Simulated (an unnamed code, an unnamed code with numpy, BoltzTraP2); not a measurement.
# ZnBr2: Seebeck coefficient, 600 K against p-type doping, fitted and tested on a withheld row

System: ZnBr2, 1 Zn and 2 Br in the cell, space group C2/m. Cell as run: a = 3.716, b = 3.716, c = 6.874 Å, angles 105.6, 105.6, 60.0°, 3 atoms. From the study “ZnBr2: band edges, effective masses and transport”.

Method: DFT PBEsol, scalar-relativistic, plane waves, PAW (unnamed code). Settings shared by all rows: cutoff 420 eV. A second conduction valley lies only 0.000 eV higher, about kT at 300 K or less and within the error of the functional, so it shares the electrons and the place of the minimum is not settled. Semilocal functionals usually give gaps that are too small, and light masses that are too light along with them. Spin–orbit coupling is left out, which can shift and split bands of the heavier elements.

Boltzmann transport in rigid bands with a constant relaxation time, without phonon drag. Mean of the diagonal.

Results; the value marked ? is withheld:

| p-type doping (cm⁻³) | Seebeck coefficient, 600 K (μV/K) |
| --- | --- |
| 1.000e17 | 1028.8 |
| 1.000e18 | ? |
| 3.000e18 | 735.7 |
| 1.000e19 | 632.1 |
| 3.000e19 | 537.5 |
| 1.000e20 | 434.4 |
| 3.000e20 | 341.3 |
| 1.000e21 | 242.9 |

Choose a law, fit it, and give the withheld Seebeck coefficient, 600 K (p-type doping = 1.000e18 cm⁻³).

**Law.** For a non-degenerate semiconductor the Seebeck coefficient moves by (k/e) ln 10 = 198 μV/K for each decade of carriers, a straight line in log10 n. Only rows with |S| over 200 μV/K (a picked bound, near the onset of degeneracy) and past any maximum of |S| are used. In symbols, S = c0 + c1 log10 n, with Seebeck coefficient, 600 K in μV/K.

**Fit.** Least squares on 7 rows: the means are 19.3473 for log10 n and 564.671 for the value; the sums about the means are Sxx = 10.8383 and Sxy = -2134.4. So c1 = Sxy/Sxx = -196.931 and c0 = 564.671 − c1 × 19.3473 = 4374.74.

```
p-type doping (cm⁻³)  log10 n  computed      fit  computed − fit
            1.000e17       17    1028.8  1026.91            1.89
            3.000e18   18.477     735.7   736.05           -0.35
            1.000e19       19     632.1   633.05           -0.95
            3.000e19   19.477     537.5   539.11           -1.61
            1.000e20       20     434.4   436.12           -1.72
            3.000e20   20.477     341.3   342.18           -0.88
            1.000e21       21     242.9   239.19            3.71
```

The slope is -197 μV/K a decade, 99 % of the non-degenerate 198.

**Prediction.** At p-type doping = 1.000e18 cm⁻³, log10 n = 18, so the law predicts 829.98 μV/K. The computed value is 830.4 μV/K, 0.42 above the prediction (0.1 % of it). The row lies between fitted rows, so this is an interpolation. The miss is smaller than the rms residual of the fit, 1.88.

Measured cost of this study's runs, whether or not they are used above (unnamed code, PBEsol, ZnBr2, 3 atoms, cutoff 420 eV), all on 2 threads of Arm Neoverse V2, shared host:

| run | k-mesh | dense mesh | runs | wall time |
| --- | --- | --- | --- | --- |
| SCF | 6×6×4 | – | 1 | 1.8 s |
| cell relaxation | 6×6×4 | – | 1 | 43 s |
| cell relaxation | 8×8×4 | – | 2 | 5.8 to 18 s each |
| SCF, dense-mesh levels and bands, from a saved state | 8×8×4 | 14×14×6 | 1 | 11 s |
| SCF and states at listed k-points, from a saved state | 8×8×4 | – | 3 | 3.5 to 8.8 s each |

[Launcher and loader lines and one remark on files are left out of these logs.]

[Logs are printed without paths, hosts, clocks, repeated set-up lines and the standing remarks that a program may print on its own settings, such as how far it seeks lower states.]

[Hosts, paths, dates, database ids (printed as entryN), source tags and the programs' standing remarks are cut or masked in the printed files.]
